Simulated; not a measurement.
## Au (Fm-3m): ballistic conductance

Is Au (Fm-3m) a good ballistic conductor?

Calculated with an electronic-structure code; plane-wave DFT, PBE, JTH PAW files; ballistic transport by layer matching (Landauer), zero bias.

Most raw output is cut from this account.

### Step 1. The structure

It takes space group Fm-3m (No. 225, cubic). The conventional cell has a = 4.070 Å, b = 4.070 Å, c = 4.070 Å, α = 90.00°, β = 90.00°, γ = 90.00°. Nearest to Au lie 12 Au at 2.88 Å.

### Step 2. Ground state

A single point of the primitive cell comes first: the pressure and the density of states show where the cell and the Fermi level stand, and the states by energy give velocity sums over the whole Fermi surface.

The input, input.yaml:

```yaml
crystal:
  lattice:
    - [0.0, 2.035, 2.035]
    - [2.035, 0.0, 2.035]
    - [2.035, 2.035, 0.0]
  atoms:
    - { symbol: Au, position: [0.0, 0.0, 0.0] }
hamiltonian:
  xc: pbe
  pseudopotentials: { kind: paw, source: jth }
scf:
  occupations: { method: fermi_dirac, width: 0.1 }
kpoints:
  mp_grid: { grid: [17, 17, 17] }
output:
  states_by_energy: { minimum_broadening: 0.025 }
  dos: { projected: false, e_range: [-8, 6], de: 0.05 }
  forces: true
  stress: true
```

Launch:

```console
> dft run input.yaml --threads 2 --pin off --max-ram 4096MiB --backend cpu --events-out ev --progress --plain --runs-dir out
```

Elapsed: 79 s, on 2 threads of Intel Xeon Platinum 8488C (Sapphire Rapids), shared host; peak memory 0.93 GiB.

Numbers from this step:

```
free energy             : -10546.1303 eV
energy at zero smearing : -10546.1256 eV
Fermi energy            : 16.43 eV
pressure                : 11.03 GPa
```

The density of states has structure finer than the step of the table below, so its rows give means over 0.25 eV, whole bins alone (the curve runs from -8 to 6 eV). Peaks (eV: height): -6.650: 1.91, -4.550: 3.78, -4.000: 2.23, -3.400: 2.34, -2.100: 3.12.

Cut short of the highest computed levels, where the bands run out. Density of states against energy, zero at the Fermi level; means over each step:

```
energy (eV)  density of states (states/eV a cell)
      -7.75                                 0.246
      -7.50                                 0.484
      -7.25                                 0.749
      -7.00                                  1.21
      -6.75                                  1.75
      -6.50                                  1.79
      -6.25                                  1.66
      -6.00                                  1.29
      -5.75                                  1.40
      -5.50                                  1.82
      -5.25                                  1.88
      -5.00                                  2.02
      -4.75                                  2.51
      -4.50                                  3.20
      -4.25                                  1.56
      -4.00                                  1.76
      -3.75                                  1.77
      -3.50                                  2.10
      -3.25                                  1.91
      -3.00                                  1.60
      -2.75                                  1.60
      -2.50                                  1.79
      -2.25                                  2.56
      -2.00                                  2.01
      -1.75                                 0.667
      -1.50                                 0.273
      -1.25                                 0.278
      -1.00                                 0.290
      -0.75                                 0.285
      -0.50                                 0.279
      -0.25                                 0.283
       0.00                                 0.286
       0.25                                 0.279
       0.50                                 0.277
       0.75                                 0.279
       1.00                                 0.280
       1.25                                 0.279
       1.50                                 0.270
       1.75                                 0.265
       2.00                                 0.257
       2.25                                 0.254
       2.50                                 0.263
       2.75                                 0.244
       3.00                                 0.257
       3.25                                 0.389
       3.50                                 0.352
       3.75                                 0.310
       4.00                                 0.263
       4.25                                 0.243
       4.50                                 0.258
       4.75                                 0.305
       5.00                                 0.341
       5.25                                 0.373
       5.50                                 0.390
       5.75                                 0.387
```

The pressure of 11 GPa shows that this functional would expand the cell, by an amount that the stiffness sets; the lattice is kept as given.

### Step 3. Current along the normal of (100)

The cell is set up so that its first two vectors span the (100) plane. A perfect crystal passes every channel, so the count of right-moving states at the Fermi level is the result. The mesh across the current, 28×28, is finer than the density's, because channels open and close sharply across the zone. Energies from -0.27 to 0.27 eV in steps of 0.036 eV cover the slope of the Fermi function at 300 K, so the program can form a conductance.

System of this step: Au. The structure is cubic, space group Fm-3m (No. 225). The conventional cell has a = 4.070 Å, b = 4.070 Å, c = 4.070 Å, α = 90.00°, β = 90.00°, γ = 90.00°. Nearest to Au lie 12 Au at 2.88 Å. built on the (1 0 0) plane.

input.yaml, the sections that differ from step 2:

```yaml
crystal:
  lattice:
    - [2.8779245994, 0.0, 0.0]
    - [0.0, 2.8779245994, 0.0]
    - [0.0, 0.0, 4.07]
  atoms:
    - { symbol: Au, position: [0.0, 0.0, 0.0] }
    - { symbol: Au, position: [0.5, 0.5, 0.5] }
kpoints:
  mp_grid: { grid: [14, 14, 10] }
output:
  transmission:
    leads: [[0, 0]]
    kmesh: [28, 28]
    e_range: [-0.27, 0.27]
    de: 0.036
# hamiltonian, scf: as in step 2
```

Run time: 1.8 min. Hardware: 2 threads; peak memory 0.51 GiB.

This step gave:

```
free energy                                : -21092.2602 eV
energy at zero smearing                    : -21092.2513 eV
Fermi energy                               : 16.37 eV
cell area                                  : 8.282 Å²
ballistic conductance of the lead          : 8.88e14 S/m²
estimated errors of the lead's conductance : 0, 3.5, 0.1 % (band edges, k-mesh, distance from neutral)
lead conductance per cell                  : 0.9491 G₀
```

Per spin. Open channels, zone mean, lead against energy, zero at the Fermi level:

```
energy (eV)  open channels, zone mean, lead
     -0.270                           0.915
     -0.234                           0.904
     -0.198                           0.915
     -0.162                           0.925
     -0.126                           0.925
     -0.090                           0.935
     -0.054                           0.945
     -0.018                           0.945
      0.018                           0.955
      0.054                           0.955
      0.090                           0.955
      0.126                           0.966
      0.162                           0.966
      0.198                           0.976
      0.234                           0.966
      0.270                           0.991
```

Open channels over k1 and k2. At -0.0180 eV from the Fermi level (the log's summary may quote the solved energy on the other side of it).

Ten even steps from '_' (0.00) to '@' (2.00), each cell a mean:
```
____..++++++++++++++++++++++++++++++++++++++++++++++..__
__::++++++++++++++++++++++++++++++++++++++++++++++++++::
__++++++++++++++++++++++++++++++++++++++++++++++++++++++
__======================================================
__++++++++++++++++++++++++++++++++++++++++++++++++++++++
__++++++++++++++++++++++++++++++++++++++++++++++++++++++
##++++++++++++++++++++++++++++++++++++++++++++++++++++++
@@++++++++++++++++++++++++++++++++++++++++++++++++++++++
**======================================================
__++++++++++++++++++++++++++++++++++++++++++++++++++++++
__++++++++++++++++++++++++++++++++++++++++++++++++++++++
__++++++++++++++++++++++++++++++++++++++++++++++++++++++
========================================================
@@++++++++++++++++++++++++++++++++++++++++++++++++++++++
@@++++++++++++++++++++++++++++++++++++++++++++++++++++++
__======================================================
__++++++++++++++++++++++++++++++++++++++++++++++++++++++
__======================================================
__======================================================
__--==================================================--
____::==============================================::__
______............%%%%%%..........%%%%%%............____
```
Columns: k1 (b1) from -0.5 to 0.464; rows upwards: k2 (b2) from -0.5 to 0.464.

K parallel (0, 0); listed up to 1.5 Å⁻¹. Im kz of the slowest decaying states against energy, zero at the Fermi level:

```
energy (eV)  decay 1 (Å⁻¹)  decay 2 (Å⁻¹)  decay 3 (Å⁻¹)  decay 4 (Å⁻¹)
     -0.270          0.461          0.879          0.909          0.933
     -0.234          0.465          0.884          0.911          0.940
     -0.198          0.469          0.889          0.912          0.946
     -0.162          0.473          0.894          0.913          0.952
     -0.126          0.477          0.899          0.915          0.958
     -0.090          0.481          0.904          0.916          0.963
     -0.054          0.485          0.909          0.918          0.969
     -0.018          0.488          0.914          0.919          0.975
      0.018          0.492          0.919          0.920          0.980
      0.054          0.495          0.921          0.924          0.986
      0.090          0.499          0.923          0.929          0.991
      0.126          0.502          0.924          0.934          0.996
      0.162          0.505          0.925          0.939           1.00
      0.198          0.508          0.926          0.944           1.01
      0.234          0.511          0.928          0.949           1.01
      0.270          0.514          0.929          0.955           1.02
```

The program's largest error estimate for it is 3.5 %, from the k-mesh.

By hand: G/A = G0 N/A = 7.748×10⁻⁵ S × 0.9491 / 8.282×10⁻²⁰ m² = 0.888×10¹⁵ S/m², with N the thermal mean of the channels per spin.

### Step 4. Current along the normal of (110)

The cell is set up so that its first two vectors span the (110) plane. A perfect crystal passes every channel, so the count of right-moving states at the Fermi level is the result.

This run holds the same structure in another cell (b 2.878 → 4.070 Å, c 4.070 → 2.878 Å).

input.yaml, the sections that differ from step 3:

```yaml
crystal:
  lattice:
    - [2.8779245994, 0.0, 0.0]
    - [0.0, 4.07, 0.0]
    - [0.0, 0.0, 2.8779245994]
  atoms:
    - { symbol: Au, position: [0.0, 0.0, 0.0] }
    - { symbol: Au, position: [0.5, 0.5, 0.5] }
kpoints:
  mp_grid: { grid: [14, 10, 14] }
output:
  transmission:
    leads: [[0, 0]]
    kmesh: [28, 20]
    e_range: [-0.27, 0.27]
    de: 0.036
# hamiltonian, scf: as in step 3
```

It took 4.6 min on 2 threads; peak memory 0.51 GiB.

This step gave:

| Quantity | Value |
| --- | --- |
| cell area | 11.71 Å² |
| ballistic conductance of the lead | 9.20e14 S/m² |
| estimated errors of the lead's conductance | 0, 3.7, 0.1 % (band edges, k-mesh, distance from neutral) |
| lead conductance per cell | 1.391 G₀ |

Per spin. Table of open channels, zone mean, lead by energy, zero at the Fermi level:

```
energy (eV)  open channels, zone mean, lead
     -0.270                            1.36
     -0.234                            1.37
     -0.198                            1.37
     -0.162                            1.38
     -0.126                            1.39
     -0.090                            1.38
     -0.054                            1.38
     -0.018                            1.38
      0.018                            1.40
      0.054                            1.41
      0.090                            1.41
      0.126                            1.41
      0.162                            1.40
      0.198                            1.41
      0.234                            1.40
      0.270                            1.43
```

Open channels over k1 and k2. At -0.0180 eV from the Fermi level (the log's summary may quote the solved energy on the other side of it).

Ten even steps from '_' (0.00) to '@' (2.00):
```
@@@@@@@@@@@@@@@@@@@@@@@@__________@@@@@@@@@@@@@@@@@@@@@@
@@@@++++@@@@@@@@@@@@@@@@@@@@@@@@@@@@@@@@@@@@@@@@@@++++@@
@@++++++++++@@@@@@@@@@@@@@@@@@@@@@@@@@@@@@@@@@++++++++++
@@++++++++++++++@@@@@@@@@@@@@@@@@@@@@@@@@@++++++++++++++
@@++++++++++++++++++@@@@@@@@@@@@@@@@@@++++++++++++++++++
@@++++++++++++++++++++@@@@@@@@@@@@@@++++++++++++++++++++
@@++++++++++++++++++++++++@@@@@@++++++++++++++++++++++++
@@++++++++++++++++++++++++++++++++++++++++++++++++++++++
@@++++++++++++++++++++++++++++++++++++++++++++++++++++++
@@++++++++++++++++++++++++++++++++++++++++++++++++++++++
@@++++++++++++++++++++++++++++++++++++++++++++++++++++++
@@++++++++++++++++++++++++++++++++++++++++++++++++++++++
@@++++++++++++++++++++++++@@@@@@++++++++++++++++++++++++
@@++++++++++++++++++++@@@@@@@@@@@@@@++++++++++++++++++++
@@++++++++++++++++++@@@@@@@@@@@@@@@@@@++++++++++++++++++
@@++++++++++++++@@@@@@@@@@@@@@@@@@@@@@@@@@++++++++++++++
@@++++++++++@@@@@@@@@@@@@@@@@@@@@@@@@@@@@@@@@@++++++++++
@@@@++++@@@@@@@@@@@@@@@@@@@@@@@@@@@@@@@@@@@@@@@@@@++++@@
@@@@@@@@@@@@@@@@@@@@@@@@__________@@@@@@@@@@@@@@@@@@@@@@
@@@@@@@@@@@@@@@@@@@@@@@@__________@@@@@@@@@@@@@@@@@@@@@@
```
Columns: k1 (b1) from -0.5 to 0.464; rows upwards: k2 (b2) from -0.5 to 0.45.

K parallel (0, 0); listed up to 1.5 Å⁻¹. Table of Im kz of the slowest decaying states by energy, zero at the Fermi level:

```
energy (eV)  decay 1 (Å⁻¹)  decay 2 (Å⁻¹)  decay 3 (Å⁻¹)  decay 4 (Å⁻¹)
     -0.270          0.173          0.535          0.556          0.832
     -0.234          0.172          0.538          0.556          0.834
     -0.198          0.171          0.541          0.557          0.836
     -0.162          0.170          0.544          0.557          0.838
     -0.126          0.169          0.547          0.558          0.840
     -0.090          0.168          0.550          0.558          0.842
     -0.054          0.167          0.553          0.559          0.844
     -0.018          0.166          0.556          0.559          0.846
      0.018          0.164          0.559          0.559          0.848
      0.054          0.163          0.560          0.561          0.850
      0.090          0.161          0.560          0.564          0.852
      0.126          0.159          0.561          0.567          0.854
      0.162          0.157          0.561          0.569          0.856
      0.198          0.155          0.561          0.571          0.858
      0.234          0.152          0.562          0.574          0.860
      0.270          0.150          0.562          0.576          0.861
```

The ballistic conductance of the lead is 9.2e14 S/m², 3.7 % over the 8.9e14 S/m² of the last finished run, within the error estimates, leads' steps apart, of 3.5 and 3.7 %.

### Step 5. Current along the normal of (111)

The cell is set up so that its first two vectors span the (111) plane. A perfect crystal passes every channel, so the count of right-moving states at the Fermi level is the result.

System of this step: Au. Symmetry: Fm-3m, No. 225, cubic system. Conventional cell: a = 4.070 Å, b = 4.070 Å, c = 4.070 Å, α = 90.00°, β = 90.00°, γ = 90.00°. Nearest to Au lie 12 Au at 2.88 Å. built on the (1 1 1) plane.

input.yaml, the sections that differ from step 4:

```yaml
crystal:
  lattice:
    - [2.8779245994, 0.0, 0.0]
    - [-1.4389622997, 2.4923558133, 0.0]
    - [0.0, 0.0, 7.0494467868]
  atoms:
    - { symbol: Au, position: [0.0, 0.0, 0.0] }
    - { symbol: Au, position: [0.3333333333, 0.6666666667, 0.3333333333] }
    - { symbol: Au, position: [0.6666666667, 0.3333333333, 0.6666666667] }
kpoints:
  mp_grid: { grid: [16, 16, 6] }
output:
  transmission:
    leads: [[0, 0]]
    kmesh: [34, 34]
    e_range: [-0.27, 0.27]
    de: 0.036
# hamiltonian, scf: as in step 4
```

It took 2 min on 2 threads; peak memory 0.56 GiB; 3.9 min of CPU time.

This step gave:

```
free energy                                : -31638.3911 eV
energy at zero smearing                    : -31638.3771 eV
Fermi energy                               : 16.35 eV
cell area                                  : 7.173 Å²
ballistic conductance of the lead          : 8.46e14 S/m²
estimated errors of the lead's conductance : 0, 3.3, 0 % (band edges, k-mesh, distance from neutral)
lead conductance per cell                  : 0.7832 G₀
```

Per spin. The open channels, zone mean, lead by energy, zero at the Fermi level:

```
energy (eV)  open channels, zone mean, lead
     -0.270                           0.781
     -0.234                           0.781
     -0.198                           0.781
     -0.162                           0.781
     -0.126                           0.792
     -0.090                           0.792
     -0.054                           0.792
     -0.018                           0.781
      0.018                           0.781
      0.054                           0.781
      0.090                           0.792
      0.126                           0.792
      0.162                           0.812
      0.198                           0.833
      0.234                           0.833
      0.270                           0.833
```

Open channels over k1 and k2. At -0.0180 eV from the Fermi level (the log's summary may quote the solved energy on the other side of it).

Values, 12 rows by 16 columns, each cell a mean:
```
1.00 1.00 1.00 1.00 1.00 1.00 1.00 1.00 1.00 0.88 0.00 0.00 0.00 0.00 0.00 0.50
1.00 1.00 1.00 1.00 1.00 1.00 1.00 1.00 1.00 0.99 0.65 0.07 0.00 0.00 0.00 0.00
1.00 1.00 1.00 1.00 1.00 1.00 1.00 1.00 1.00 1.00 1.00 0.83 0.21 0.00 0.00 0.00
1.00 1.00 1.00 1.00 1.00 1.00 1.00 1.00 1.00 1.00 1.00 1.00 0.95 0.41 0.01 0.00
1.00 1.00 1.00 1.00 1.00 1.00 0.98 0.61 0.94 1.00 1.00 1.00 1.00 1.00 0.65 0.41
1.00 1.00 1.00 1.00 1.00 1.00 0.73 0.02 0.02 0.71 1.00 1.00 1.00 1.00 1.00 1.00
1.00 1.00 1.00 1.00 1.00 1.00 1.00 0.50 0.14 0.26 1.00 1.00 1.00 1.00 1.00 1.00
0.50 0.10 0.68 1.00 1.00 1.00 1.00 1.00 0.97 0.98 1.00 1.00 1.00 1.00 1.00 1.00
0.47 0.00 0.02 0.45 0.96 1.00 1.00 1.00 1.00 1.00 1.00 1.00 1.00 1.00 1.00 1.00
0.47 0.00 0.00 0.00 0.24 0.86 1.00 1.00 1.00 1.00 1.00 1.00 1.00 1.00 1.00 1.00
0.50 0.00 0.00 0.00 0.00 0.08 0.72 1.00 1.00 1.00 1.00 1.00 1.00 1.00 1.00 1.00
0.98 0.50 0.35 0.35 0.35 0.35 0.62 1.00 1.00 1.00 1.00 1.00 1.00 1.00 1.00 1.00
```
Columns: k1 (b1) from -0.5 to 0.471; rows upwards: k2 (b2) from -0.5 to 0.471.

K parallel (0, 0); listed up to 1.5 Å⁻¹. Table of Im kz of the slowest decaying states by energy, zero at the Fermi level:

```
energy (eV)  decay 1 (Å⁻¹)  decay 2 (Å⁻¹)  decay 3 (Å⁻¹)  decay 4 (Å⁻¹)
     -0.270          0.124          0.576          0.888          0.950
     -0.234          0.126          0.581          0.889          0.952
     -0.198          0.128          0.585          0.890          0.955
     -0.162          0.130          0.589          0.891          0.958
     -0.126          0.132          0.593          0.892          0.960
     -0.090          0.133          0.597          0.893          0.962
     -0.054          0.135          0.601          0.894          0.965
     -0.018          0.137          0.604          0.895          0.967
      0.018          0.138          0.608          0.896          0.970
      0.054          0.140          0.612          0.897          0.972
      0.090          0.141          0.615          0.898          0.974
      0.126          0.142          0.619          0.899          0.976
      0.162          0.143          0.622          0.900          0.978
      0.198          0.144          0.625          0.901          0.981
      0.234          0.146          0.629          0.901          0.983
      0.270          0.147          0.632          0.902          0.985
```

The ballistic conductance of the lead is 8.5e14 S/m², 8.1 % under the 9.2e14 S/m² of the last finished run.

[end of part 1 of 2]

[Logs are printed without paths, hosts, clocks, repeated set-up lines and the standing remarks that a program may print on its own settings, such as how far it seeks lower states.]

[Hosts, paths, dates, database ids (printed as entryN), source tags and the programs' standing remarks are cut or masked in the printed files.]
